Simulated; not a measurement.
# Magnetic state of HfCrAgS4 from several starts

Aim: find out whether HfCrAgS4 carries moments, and which collinear order costs least.

Calculated with an electronic-structure code; PBEsol with U = 3.5 eV on Cr d; plane-wave spin-polarised DFT, collinear, default PAW files, self-consistent single point.

## (1) Set-up

The structure is monoclinic, space group P2/m (No. 10). Conventional cell: a = 6.110 Å, b = 3.599 Å, c = 6.555 Å, α = 90.00°, β = 91.53°, γ = 90.00°. Hf has 6 S at 2.53 Å nearest. Cr has 6 S at 2.45 Å nearest. Ag has 6 S at 2.65 to 2.81 Å nearest. Nearest to S lie 1 Cr at 2.45 Å and 2 Hf at 2.53 Å and 1 Ag at 2.65 Å. Nearest to S lie 2 Cr at 2.45 Å and 1 Hf at 2.53 Å and 2 Ag at 2.81 Å. Farther neighbours and most contacts between anions are not listed.

## (2) Run 1 (ferro +)

The density is converged from the given moments; the state reached depends on that start.

All moments start parallel, the simplest order.

File input.yaml:

```yaml
crystal:
  lattice:
    - [6.109967, 0.0, 0.0]
    - [0.0, 3.598928, 0.0]
    - [-0.174555, 0.0, 6.552606]
  atoms:
    - { symbol: Hf, position: [0.0, 0.5, 0.0] }
    - { symbol: Cr, position: [0.5, 0.0, 0.0], spin: 3.0 }
    - { symbol: Ag, position: [0.5, 0.0, 0.5] }
    - { symbol: S, position: [0.820102, 0.0, 0.7816] }
    - { symbol: S, position: [0.341244, 0.5, 0.789212] }
    - { symbol: S, position: [0.658756, 0.5, 0.210788] }
    - { symbol: S, position: [0.179898, 0.0, 0.2184] }
magnetization:
  spin_polarized: true
kpoints:
  mp_grid: { grid: [4, 6, 4] }
hamiltonian:
  xc: pbesol
  hubbard:
    sites: [{ species: Cr, l: d, u_eff: 3.5 }]
    projectors: ortho-atomic
scf:
  occupations: { method: fermi_dirac, width: 0.1 }
checkpoint:
  write: ground.run
  compress: false
  write_wavefunctions: false
  write_every: 100000
```

Command:

```
$ dft run input.yaml --threads 4 --pin off --max-ram 8192MiB --backend cpu --events-out ev --progress --plain --runs-dir out
```

Numbers of over 12 decimals in the logs are rounded to 6 here.

Output:

```text
Engine: dft, aarch64-unknown-linux-gnu
Pseudopotentials: kind: paw
Pseudopotential: Hf, paw, valence charge 26, recommended cutoff 420 eV (normal), Hf.paw
Pseudopotential: Cr, paw, valence charge 14, recommended cutoff 420 eV (normal), Cr.paw
Pseudopotential: Ag, paw, valence charge 19, recommended cutoff 420 eV (normal), Ag.paw
Pseudopotential: S, paw, valence charge 6, recommended cutoff 420 eV (normal), S.paw
Functional definition: PBEsol
  exchange = pbesol_x
  correlation = pbesol_c
Crystal: 7 atoms, lattice volume = 144.087 Å³
Basis set: ecut = 420 eV, 2797 PW (Γ)
Bands: 52, of which v1, the nominal top of the filled ones, is band 42 counted from 1 (41 counted from 0)
Symmetry: 4 space group operations
Space group: P2/m (ITA 10), of the structure as read, at distance tolerance 5.2e-5 Å
Magnetic group: BNS 10.42 (UNI 49), of the structure as read, at distance tolerance 5.2e-5 Å
k-points: 40 of 96
Non-local potential: Hf, projectors of the file, l = 0: 3, l = 1: 2, l = 2: 2, l = 3: 3
Non-local potential: Cr, projectors of the file, l = 0: 3, l = 1: 2, l = 2: 3, l = 3: 1
Non-local potential: Ag, projectors of the file, l = 0: 3, l = 1: 2, l = 2: 2, l = 3: 1
Non-local potential: S, projectors of the file, l = 0: 2, l = 1: 2, l = 2: 2
PAW form: soft (Blöchl's): semilocal exchange-correlation on the pseudo side does not see the compensation charge
PAW frozen core: Hf, regenerated for the run's functional, and the local potential with it (the file was generated under x = pbe(κ = 0.804, μ = 0.219515), c = pbe(β = 0.066725))
PAW frozen core: Cr, regenerated for the run's functional, and the local potential with it (the file was generated under x = pbe(κ = 0.804, μ = 0.219515), c = pbe(β = 0.066725))
PAW frozen core: Ag, regenerated for the run's functional, and the local potential with it (the file was generated under x = pbe(κ = 0.804, μ = 0.219515), c = pbe(β = 0.066725))
PAW frozen core: S, regenerated for the run's functional, and the local potential with it (the file was generated under x = pbe(κ = 0.804, μ = 0.219515), c = pbe(β = 0.066725))
PAW one-centre angular grid: Hf, 590 points (default); XC on 64 Gauss nodes
PAW one-centre angular grid: Cr, 590 points (default); XC on 64 Gauss nodes
PAW one-centre angular grid: Ag, 590 points (default); XC on 64 Gauss nodes
PAW one-centre angular grid: S, 110 points (default); XC on 64 Gauss nodes
Initial density: superposition of atomic densities (chi_scale 0.1, normalization cell, long waves kept (reshape's long-wave potential 0.18 eV rms))
Starting moments: Σ|m| = 3 μB on 1 of 7 sites
Initial wavefunctions: pseudopotential atomic-orbital guess
Functional: x = pbesol(κ = 0.804, μ = 0.123457), c = pbesol(β = 0.046)
SCF iter   1: F=—  HF=-30031.636148 eV  |F-HF|=—  |Δ(HF+E_count)|=         —  Δρ=1.61e-1 (↑1.61e-1 ↓1.60e-1)  dr2=4.77e2  dr2_m=2.45e-1  M=3.406 μB ∫|m|=4.095 μB  β_m=1.00  ethr=3.10e-3  ⟨swp⟩=6.9  Hψ=15563  notcnv=0
preconditioner: auto → Kerker (q_TF=auto, 2.489 Å⁻¹)  [metal: Δε(μ)=0.003 eV  Ē_g=10.942 eV  σ=0.100 eV  W_gap=0.01  n_scr=38 (ndim 8)  ℏωp=23.8 eV  f_vac=0.071  D(μ)=9.39/eV (n_scr^D=90)]
spin=Collinear: Kerker preconditioning applied to the charge; magnetization (m = ρ↑ − ρ↓) channel mixes plain (no charge-response kernel on spin).
SCF iter   2: F=—  HF=-30017.452245 eV  |F-HF|=—  |Δ(HF+E_count)|=    1.42e1  Δρ=5.64e-2 (↑5.64e-2 ↓5.06e-2)  dr2=1.57e1  dr2_m=1.50e-1  M=2.990 μB ∫|m|=3.898 μB  β_m=0.30  ethr=3.10e-3  ⟨swp⟩=4.2  Hψ=11951  notcnv=0  defer=7
preconditioner: auto → Resta (q_TF=auto, 2.489 Å⁻¹)  ε∞=6.1  [insulator: Δε(μ)=0.364 eV  Ē_g=10.518 eV  σ=0.100 eV  W_gap=0.69  n_scr=38 (ndim 8)  ℏωp=23.8 eV  f_vac=0.067  D(μ)=0.18/eV (n_scr^D=0)  ε∞_Penn≈6.1]
spin=Collinear: Resta preconditioning applied to the charge; magnetization (m = ρ↑ − ρ↓) channel mixes plain (no charge-response kernel on spin).
SCF iter   3: F=—  HF=-30014.427514 eV  |F-HF|=—  |Δ(HF+E_count)|=    3.02e0  Δρ=3.01e-2 (↑3.01e-2 ↓2.90e-2)  dr2=5.18e0  dr2_m=2.69e-2  M=3.000 μB ∫|m|=4.033 μB  β_m=1.00  ethr=3.10e-3  ⟨swp⟩=3.0  Hψ=9126  notcnv=0  defer=92
SCF iter   4: F=—  HF=-30013.302128 eV  |F-HF|=—  |Δ(HF+E_count)|=    1.13e0  Δρ=7.21e-3 (↑7.21e-3 ↓7.16e-3)  dr2=3.19e-1  dr2_m=1.35e-3  M=3.002 μB ∫|m|=4.091 μB  β_m=1.00  ethr=3.10e-3  ⟨swp⟩=3.0  Hψ=9111  notcnv=0  defer=107
SCF iter   5: F=—  HF=-30013.316760 eV  |F-HF|=—  |Δ(HF+E_count)|=   1.46e-2  Δρ=4.84e-3 (↑4.84e-3 ↓4.64e-3)  dr2=1.34e-1  dr2_m=3.02e-4  M=3.001 μB ∫|m|=4.072 μB  β_m=0.30  ethr=3.84e-4  ⟨swp⟩=2.0  Hψ=7017  notcnv=0  defer=106
SCF iter   6: F=—  HF=-30013.331222 eV  |F-HF|=—  |Δ(HF+E_count)|=   1.45e-2  Δρ=1.91e-3 (↑1.91e-3 ↓1.87e-3)  dr2=2.20e-2  dr2_m=7.60e-5  M=3.002 μB ∫|m|=4.070 μB  β_m=1.00  ethr=1.62e-4  ⟨swp⟩=2.0  Hψ=7802  notcnv=0  defer=106
SCF iter   7: F=—  HF=-30013.346343 eV  |F-HF|=—  |Δ(HF+E_count)|=   1.51e-2  Δρ=1.73e-3 (↑1.73e-3 ↓1.03e-3)  dr2=1.03e-2  dr2_m=7.09e-4  M=3.001 μB ∫|m|=4.033 μB  β_m=0.30  ethr=2.65e-5  ⟨swp⟩=2.2  Hψ=5115  notcnv=0  defer=106
SCF iter   8: F=—  HF=-30013.356599 eV  |F-HF|=—  |Δ(HF+E_count)|=   1.03e-2  Δρ=7.10e-4 (↑7.05e-4 ↓7.10e-4)  dr2=2.15e-3  dr2_m=2.60e-4  M=3.001 μB ∫|m|=4.025 μB  β_m=0.30  ethr=1.24e-5  ⟨swp⟩=2.0  Hψ=7239  notcnv=0  defer=106
SCF iter   9: F=—  HF=-30013.363190 eV  |F-HF|=—  |Δ(HF+E_count)|=   6.59e-3  Δρ=7.60e-4 (↑7.60e-4 ↓5.76e-4)  dr2=1.14e-3  dr2_m=3.99e-4  M=3.001 μB ∫|m|=4.009 μB  β_m=0.30  ethr=2.59e-6  ⟨swp⟩=2.0  Hψ=7344  notcnv=0  defer=104
SCF iter  10: F=—  HF=-30013.366657 eV  |F-HF|=—  |Δ(HF+E_count)|=   3.47e-3  Δρ=5.43e-4 (↑5.15e-4 ↓5.43e-4)  dr2=8.83e-5  dr2_m=3.47e-4  M=3.001 μB ∫|m|=3.998 μB  β_m=0.30  ethr=1.37e-6  ⟨swp⟩=2.0  Hψ=7240  notcnv=0  defer=103
[...]
SCF iter  13: F=—  HF=-30013.370449 eV  |F-HF|=—  |Δ(HF+E_count)|=   7.20e-4  Δρ=5.73e-4 (↑5.73e-4 ↓3.98e-4)  dr2=7.42e-5  dr2_m=3.10e-4  M=3.001 μB ∫|m|=3.968 μB  β_m=0.30  ethr=2.80e-8  ⟨swp⟩=2.0  Hψ=6641  notcnv=0  defer=106
SCF iter  14: F=—  HF=-30013.370972 eV  |F-HF|=—  |Δ(HF+E_count)|=   5.24e-4  Δρ=5.39e-4 (↑1.45e-4 ↓5.39e-4)  dr2=4.23e-4  dr2_m=1.28e-4  M=3.001 μB ∫|m|=3.965 μB  β_m=0.30  ethr=2.80e-8  ⟨swp⟩=3.0  Hψ=8126  notcnv=0  defer=106
SCF iter  15: F=—  HF=-30013.371200 eV  |F-HF|=—  |Δ(HF+E_count)|=   2.27e-4  Δρ=3.96e-4 (↑3.96e-4 ↓3.70e-4)  dr2=2.64e-6  dr2_m=1.93e-4  M=3.001 μB ∫|m|=3.956 μB  β_m=0.30  ethr=2.80e-8  ⟨swp⟩=2.0  Hψ=7419  notcnv=0  defer=104
Mixer restart at iter 15: flushing history
spin-set hold released at iteration 15 (site moments' squared step at or under half its running peak, from the soft ceiling on): the magnetisation degrees of freedom join the quasi-Newton model from the next iteration; the mixer history was flushed
SCF iter  16: F=—  HF=-30013.371420 eV  |F-HF|=—  |Δ(HF+E_count)|=   2.20e-4  Δρ=4.05e-4 (↑4.05e-4 ↓3.09e-4)  dr2=2.15e-5  dr2_m=1.68e-4  M=3.001 μB ∫|m|=3.950 μB  β_m=0.50  ethr=3.19e-9  ⟨swp⟩=2.1  Hψ=7363  notcnv=0  defer=104
SCF iter  17: F=—  HF=-30013.371854 eV  |F-HF|=—  |Δ(HF+E_count)|=   4.34e-4  Δρ=2.37e-4 (↑8.58e-5 ↓2.37e-4)  dr2=8.83e-5  dr2_m=2.26e-5  M=3.001 μB ∫|m|=3.934 μB  β_m=0.58  ethr=3.19e-9  ⟨swp⟩=3.1  Hψ=9295  notcnv=0  defer=103
SCF iter  18: F=—  HF=-30013.371939 eV  |F-HF|=—  |Δ(HF+E_count)|=   8.48e-5  Δρ=6.87e-5 (↑6.87e-5 ↓4.39e-5)  dr2=1.95e-6  dr2_m=3.97e-6  M=3.001 μB ∫|m|=3.918 μB  β_m=0.79  ethr=3.19e-9  ⟨swp⟩=3.0  Hψ=8781  notcnv=0  defer=103
SCF iter  19: F=—  HF=-30013.371946 eV  |F-HF|=—  |Δ(HF+E_count)|=   6.86e-6  Δρ=2.37e-5 (↑2.37e-5 ↓1.44e-5)  dr2=2.73e-6  dr2_m=5.19e-8  M=3.001 μB ∫|m|=3.917 μB  β_m=0.81  ethr=2.35e-9  ⟨swp⟩=2.0  Hψ=7316  notcnv=0  defer=103
SCF iter  20: F=—  HF=-30013.371946 eV  |F-HF|=—  |Δ(HF+E_count)|=   1.97e-7  Δρ=6.43e-6 (↑6.43e-6 ↓3.79e-6)  dr2=1.87e-7  dr2_m=5.58e-9  M=3.001 μB ∫|m|=3.917 μB  β_m=0.66  ethr=2.35e-9  ⟨swp⟩=2.2  Hψ=5995  notcnv=0  defer=103
SCF iter  21: F=-30013.371946 eV  HF=-30013.371946 eV  |F-HF|=3.51e-9  |Δ(HF+E_count)|=   5.58e-8  Δρ=1.06e-6 (↑1.06e-6 ↓8.23e-7)  dr2=4.38e-9  dr2_m=5.24e-10  M=3.001 μB ∫|m|=3.917 μB  ethr=1.20e-10  ⟨swp⟩=3.0  Hψ=9055  notcnv=0
SCF 1 converged in 21 iterations: F = -30013.371946 eV  dr2 = 4.38e-9
  greatest PAW one-centre occupation: 1.001 electrons in one spin orbital (limit 2), on the Ag atom at site 2 (counted from 0), in its partial waves of l = 0
SCF converged after 21 iterations
Magnetization: 3.0006 μB (43.0003 up, 39.9997 down)
Absolute magnetization: 3.9191 μB (∫|ρ↑−ρ↓|, with the PAW one-centre terms)
Spin contamination: 0.1996 ħ² per cell (⟨S²⟩ above its minimum at these occupations)
Per-site moments (μB) at R_I (Å): [(0.00184657, 1.044343), (2.982537, 1.011818), (-0.00559375, 1.094499), (-0.046093, 1.012416), (-0.097098, 1.011818), (-0.097098, 1.011818), (-0.046093, 1.012416)]
Free energy (F): -30013.371946 eV
Harris-Foulkes:  -30013.371946 eV  (|F-HF|=3.51e-9)
Internal energy: -30013.368520 eV  (E = F + TS)
E sigma→0 (E₀):  -30013.370233 eV
Entropy (-TS):   -0.003425 eV (-0.489 meV/atom)
Fermi energy:    9.537023 eV
--- Per-component energies (eV) ---
  E_band       = -834.699397
  E_kinetic    = 1715.990487
  E_local      = -13484.267260  (includes V_loc(G=0)·N_el)
  E_nonlocal   = -955.042281
  E_hartree    = 6085.099866
  E_xc         = -1001.269636
  E_vxc        = -1023.034452  (∫ρ·V_xc dr)
  E_hubbard    = 1.922888  (on-site DFT+U / exact-exchange correction)
  E_vhub       = -4.425103  (the Hubbard potential's part of the band-sum identity)
  E_paw        = -14149.443964  (= ΣΔE_a)
  E_vpaw       = 745.879203  (= ΣTr[D̂ρ^β])
  E_aug_tail   = 0.000648  (compensation charges beyond the density's cutoff)
  E_ewald      = -8228.340894
  E_core_change = 1.981627  (= ΣΔE_core)
  E_smearing   = -0.003425  (= −TS)
  E_closure    = -0.000000  (closes the sum)
  Σ components = -30013.371946   (vs F -30013.371946, Δ=0.00e0)
Occupation matrices written to <dir>
```

Wall time 23 s (4 threads of Arm Neoverse V1, shared host); peak memory 0.9 GiB.

Site moment by atom:

| atom | site moment (μB) |
| --- | --- |
| Hf1 | 0.00 |
| Cr2 | 2.98 |
| Ag3 | -0.01 |
| S4 | -0.05 |
| S5 | -0.10 |
| S6 | -0.10 |
| S7 | -0.05 |

The run ends ferromagnetic, with moments up to 2.98 μB.

## (3) Order 2, typed as antiferro q=(1/2,1/2,0) +−

Wavevectors q are in fractions of the reciprocal vectors of the first cell as typed.

Opposed moments come next.

To compare like with like, the orbital state of the lowest run so far is carried over.

The cell is doubled to 14 atoms to hold this order.

File input.yaml:

```yaml
crystal:
  lattice:
    - [12.219934, 0.0, 0.0]
    - [6.109967, 3.598928, 0.0]
    - [-0.174555, 0.0, 6.552606]
  atoms:
    - { symbol: Hf, position: [0.75, 0.5, 0.0] }
    - { symbol: Hf, position: [0.25, 0.5, 0.0] }
    - { symbol: Cr, position: [0.25, 0.0, 0.0], spin: 3.0 }
    - { symbol: Cr, position: [0.75, 0.0, 0.0], spin: -3.0 }
    - { symbol: Ag, position: [0.25, 0.0, 0.5] }
    - { symbol: Ag, position: [0.75, 0.0, 0.5] }
    - { symbol: S, position: [0.410051, 0.0, 0.7816] }
    - { symbol: S, position: [0.910051, 0.0, 0.7816] }
    - { symbol: S, position: [0.920622, 0.5, 0.789212] }
    - { symbol: S, position: [0.420622, 0.5, 0.789212] }
    - { symbol: S, position: [0.079378, 0.5, 0.210788] }
    - { symbol: S, position: [0.579378, 0.5, 0.210788] }
    - { symbol: S, position: [0.089949, 0.0, 0.2184] }
    - { symbol: S, position: [0.589949, 0.0, 0.2184] }
magnetization:
  spin_polarized: true
kpoints:
  mp_grid: { grid: [4, 8, 4] }
hamiltonian:
  xc: pbesol
  hubbard:
    occupation_matrices:
      a1_more:
        matrix:
          - [0.9869, 0.0012, 0.0, 0.0023, 0.0]
          - [0.0012, 0.7032, 0.0, -0.2112, 0.0]
          - [0.0, 0.0, 0.6776, 0.0, 0.2125]
          - [0.0023, -0.2112, 0.0, 0.828, 0.0]
          - [0.0, 0.0, 0.2125, 0.0, 0.8346]
      a1_less:
        matrix:
          - [0.0642, 0.0024, 0.0, -0.0004, 0.0]
          - [0.0024, 0.1841, 0.0, 0.0921, 0.0]
          - [0.0, 0.0, 0.1909, 0.0, -0.0829]
          - [-0.0004, 0.0921, 0.0, 0.1318, 0.0]
          - [0.0, 0.0, -0.0829, 0.0, 0.1248]
    sites:
      - { site: 2, l: d, u_eff: 3.5, starting_ns: [{ spin: up, occupation_matrix: a1_more }, { spin: down, occupation_matrix: a1_less }] }
      - { site: 3, l: d, u_eff: 3.5, starting_ns: [{ spin: up, occupation_matrix: a1_less }, { spin: down, occupation_matrix: a1_more }] }
    projectors: ortho-atomic
scf:
  occupations: { method: fermi_dirac, width: 0.1 }
  lower_state_search: "off"
checkpoint:
  write: ground.run
  compress: false
  write_wavefunctions: false
  write_every: 100000
```

Output:

```text
[...]
Crystal: 14 atoms, lattice volume = 288.175 Å³
Basis set: ecut = 420 eV, 5625 PW (Γ)
Bands: 104, of which v1, the nominal top of the filled ones, is band 83 counted from 1 (82 counted from 0)
Symmetry: 4 space group operations
[...]
k-points: 46 of 128
[...]
Starting moments: Σ|m| = 6 μB on 2 of 14 sites
Starting magnetic order: antiferromagnet; a translation exchanges its spin sublattices: spin-degenerate at every k-point
[...]
SCF iter   1: F=—  HF=-60063.940314 eV  |F-HF|=—  |Δ(HF+E_count)|=         —  Δρ=1.57e-1 (↑1.57e-1 ↓1.57e-1)  dr2=9.12e2  dr2_m=4.70e-1  M=0.000 μB ∫|m|=7.449 μB  β_m=1.00  ethr=3.10e-3  ⟨swp⟩=6.0  Hψ=17757  notcnv=0  defer=12
[...]
SCF iter   5: F=—  HF=-60026.656451 eV  |F-HF|=—  |Δ(HF+E_count)|=   3.17e-2  Δρ=4.44e-3 (↑4.44e-3 ↓4.44e-3)  dr2=2.55e-1  dr2_m=5.94e-5  M=0.000 μB ∫|m|=7.636 μB  β_m=0.30  ethr=3.60e-4  ⟨swp⟩=2.0  Hψ=8918  notcnv=0  defer=261
[...]
spin-set hold released at iteration 5 (site moments contracting): the magnetisation degrees of freedom join the quasi-Newton model from the next iteration; the mixer history was flushed
SCF iter   6: F=—  HF=-60026.664868 eV  |F-HF|=—  |Δ(HF+E_count)|=   8.42e-3  Δρ=3.30e-3 (↑3.30e-3 ↓3.30e-3)  dr2=1.57e-1  dr2_m=3.54e-5  M=0.000 μB ∫|m|=7.635 μB  β_m=0.65  ethr=1.53e-4  ⟨swp⟩=1.0  Hψ=4522  notcnv=0  defer=261
[...]
SCF iter  15: F=-60026.679323 eV  HF=-60026.679322 eV  |F-HF|=8.56e-8  |Δ(HF+E_count)|=   8.09e-7  Δρ=1.96e-6 (↑1.96e-6 ↓1.96e-6)  dr2=4.99e-8  dr2_m=4.40e-10  M=0.000 μB ∫|m|=7.607 μB  ethr=6.02e-11  ⟨swp⟩=3.0  Hψ=11692  notcnv=0
SCF 1 converged in 15 iterations: F = -60026.679323 eV  dr2 = 4.99e-8
[...]
SCF converged after 15 iterations
Magnetization: 0.0000 μB (83.0000 up, 83.0000 down)
Absolute magnetization: 7.6079 μB (∫|ρ↑−ρ↓|, with the PAW one-centre terms)
[...]
Per-site moments (μB) at R_I (Å): [(2.35006548358542e-16, 1.044343), (-5.217638748160099e-17, 1.044343), (2.940216, 1.011818), (-2.940216, 1.011818), (0.012387, 1.094499), (-0.012387, 1.094499), (-0.041460, 1.012416), (0.041460, 1.012416), (8.407857256719119e-17, 1.011818), (7.27954621976882e-17, 1.011818), (6.495219468486426e-17, 1.011818), (-1.8376993935417475e-16, 1.011818), (-0.041460, 1.012416), (0.041460, 1.012416)]
Free energy (F): -60026.679323 eV
[...]
Internal energy: -60026.673517 eV  (E = F + TS)
E sigma→0 (E₀):  -60026.676420 eV
Entropy (-TS):   -0.005805 eV (-0.415 meV/atom)
Fermi energy:    9.511968 eV
[...]
--- Specified on-site occupations, and those of the state reported ---
  electrons in the specified blocks: 9.4522 specified, 9.4445 found
  site 3 (l=d) ↓: largest change of an orbital's occupation 0.0247; electrons 4.0303 specified, 4.0067 found; spectral distance 0.0202
  site 2 (l=d) ↑: largest change of an orbital's occupation 0.0247; electrons 4.0303 specified, 4.0067 found; spectral distance 0.0202
[...]
Occupation matrices written to <dir>
```

Elapsed: 43 s, on 4 threads; peak memory 2.5 GiB.

Site moment by atom:

```csv
atom,site moment (μB)
Hf1,0.00
Hf2,0.00
Cr3,2.94
Cr4,-2.94
Ag5,0.01
Ag6,-0.01
S7,-0.04
S8,0.04
S9,0.00
S10,0.00
S11,0.00
S12,0.00
S13,-0.04
S14,0.04
```

The run ends antiferromagnetic, with moments up to 2.94 μB, 4.61 meV an atom above the first run in free energy.

## (4) Order 3, typed as antiferro q=(1/2,0,0) +−

The density is converged from the given moments; the state reached depends on that start.

The shells start from the occupation matrices of the lowest run so far, in the hope that the orders share one orbital state.

The cell is doubled to 14 atoms to hold this order.

This run holds the same structure in another cell (b 7.091 → 3.599 Å, α 91.3 → 90.0°, γ 30.5 → 90.0°).

input.yaml, the sections that differ from step 3:

```yaml
crystal:
  lattice:
    - [12.219934, 0.0, 0.0]
    - [0.0, 3.598928, 0.0]
    - [-0.174555, 0.0, 6.552606]
  atoms:
    - { symbol: Hf, position: [0.0, 0.5, 0.0] }
    - { symbol: Hf, position: [0.5, 0.5, 0.0] }
    - { symbol: Cr, position: [0.25, 0.0, 0.0], spin: 3.0 }
    - { symbol: Cr, position: [0.75, 0.0, 0.0], spin: -3.0 }
    - { symbol: Ag, position: [0.25, 0.0, 0.5] }
    - { symbol: Ag, position: [0.75, 0.0, 0.5] }
    - { symbol: S, position: [0.410051, 0.0, 0.7816] }
    - { symbol: S, position: [0.910051, 0.0, 0.7816] }
    - { symbol: S, position: [0.170622, 0.5, 0.789212] }
    - { symbol: S, position: [0.670622, 0.5, 0.789212] }
    - { symbol: S, position: [0.329378, 0.5, 0.210788] }
    - { symbol: S, position: [0.829378, 0.5, 0.210788] }
    - { symbol: S, position: [0.089949, 0.0, 0.2184] }
    - { symbol: S, position: [0.589949, 0.0, 0.2184] }
kpoints:
  mp_grid: { grid: [2, 6, 4] }
# magnetization, hamiltonian, scf, checkpoint: as in step 3
```

Output:

```text
[...]
Crystal: 14 atoms, lattice volume = 288.175 Å³
Basis set: ecut = 420 eV, 5613 PW (Γ)
Bands: 104, of which v1, the nominal top of the filled ones, is band 83 counted from 1 (82 counted from 0)
Symmetry: 4 space group operations
[...]
k-points: 24 of 48
[...]
Starting moments: Σ|m| = 6 μB on 2 of 14 sites
[...]
Free energy (F): -60026.760140 eV
[...]
Internal energy: -60026.754930 eV  (E = F + TS)
E sigma→0 (E₀):  -60026.757535 eV
Entropy (-TS):   -0.005210 eV (-0.372 meV/atom)
Fermi energy:    9.555061 eV
[...]
--- Specified on-site occupations, and those of the state reported ---
  electrons in the specified blocks: 9.4522 specified, 9.4545 found
[...]
Occupation matrices written to <dir>
[key lines of the parts left out:]
SCF converged after 15 iterations
Magnetization: 0.0000 μB (83.0000 up, 83.0000 down)
```

Wall time 25 s (4 threads); peak memory 1.7 GiB; 95 s of CPU time.

Site moment by atom:

| atom | site moment (μB) |
| --- | --- |
| Hf1 | 0.00 |
| Hf2 | 0.00 |
| Cr3 | 2.99 |
| Cr4 | -2.99 |
| Ag5 | 0.00 |
| Ag6 | 0.00 |
| S7 | -0.05 |
| S8 | 0.05 |
| S9 | -0.10 |
| S10 | 0.10 |
| S11 | -0.10 |
| S12 | 0.10 |
| S13 | -0.05 |
| S14 | 0.05 |

The run ends antiferromagnetic, with moments up to 2.99 μB, 1.16 meV an atom below the first run in free energy.

(Continued in part 2 of 2.)

[Logs and program files are shortened in this print: banners, set-up blocks, solver, clock and traceback lines can be left out without a mark of their own.]

[Logs are printed without paths, hosts, clocks, repeated set-up lines and the standing remarks that a program may print on its own settings, such as how far it seeks lower states.]

[Hosts, paths, dates, database ids (printed as entryN), source tags and the programs' standing remarks are cut or masked in the printed files.]

[Where a cell is said to come from a database of computed structures, the database is the Materials Project.]
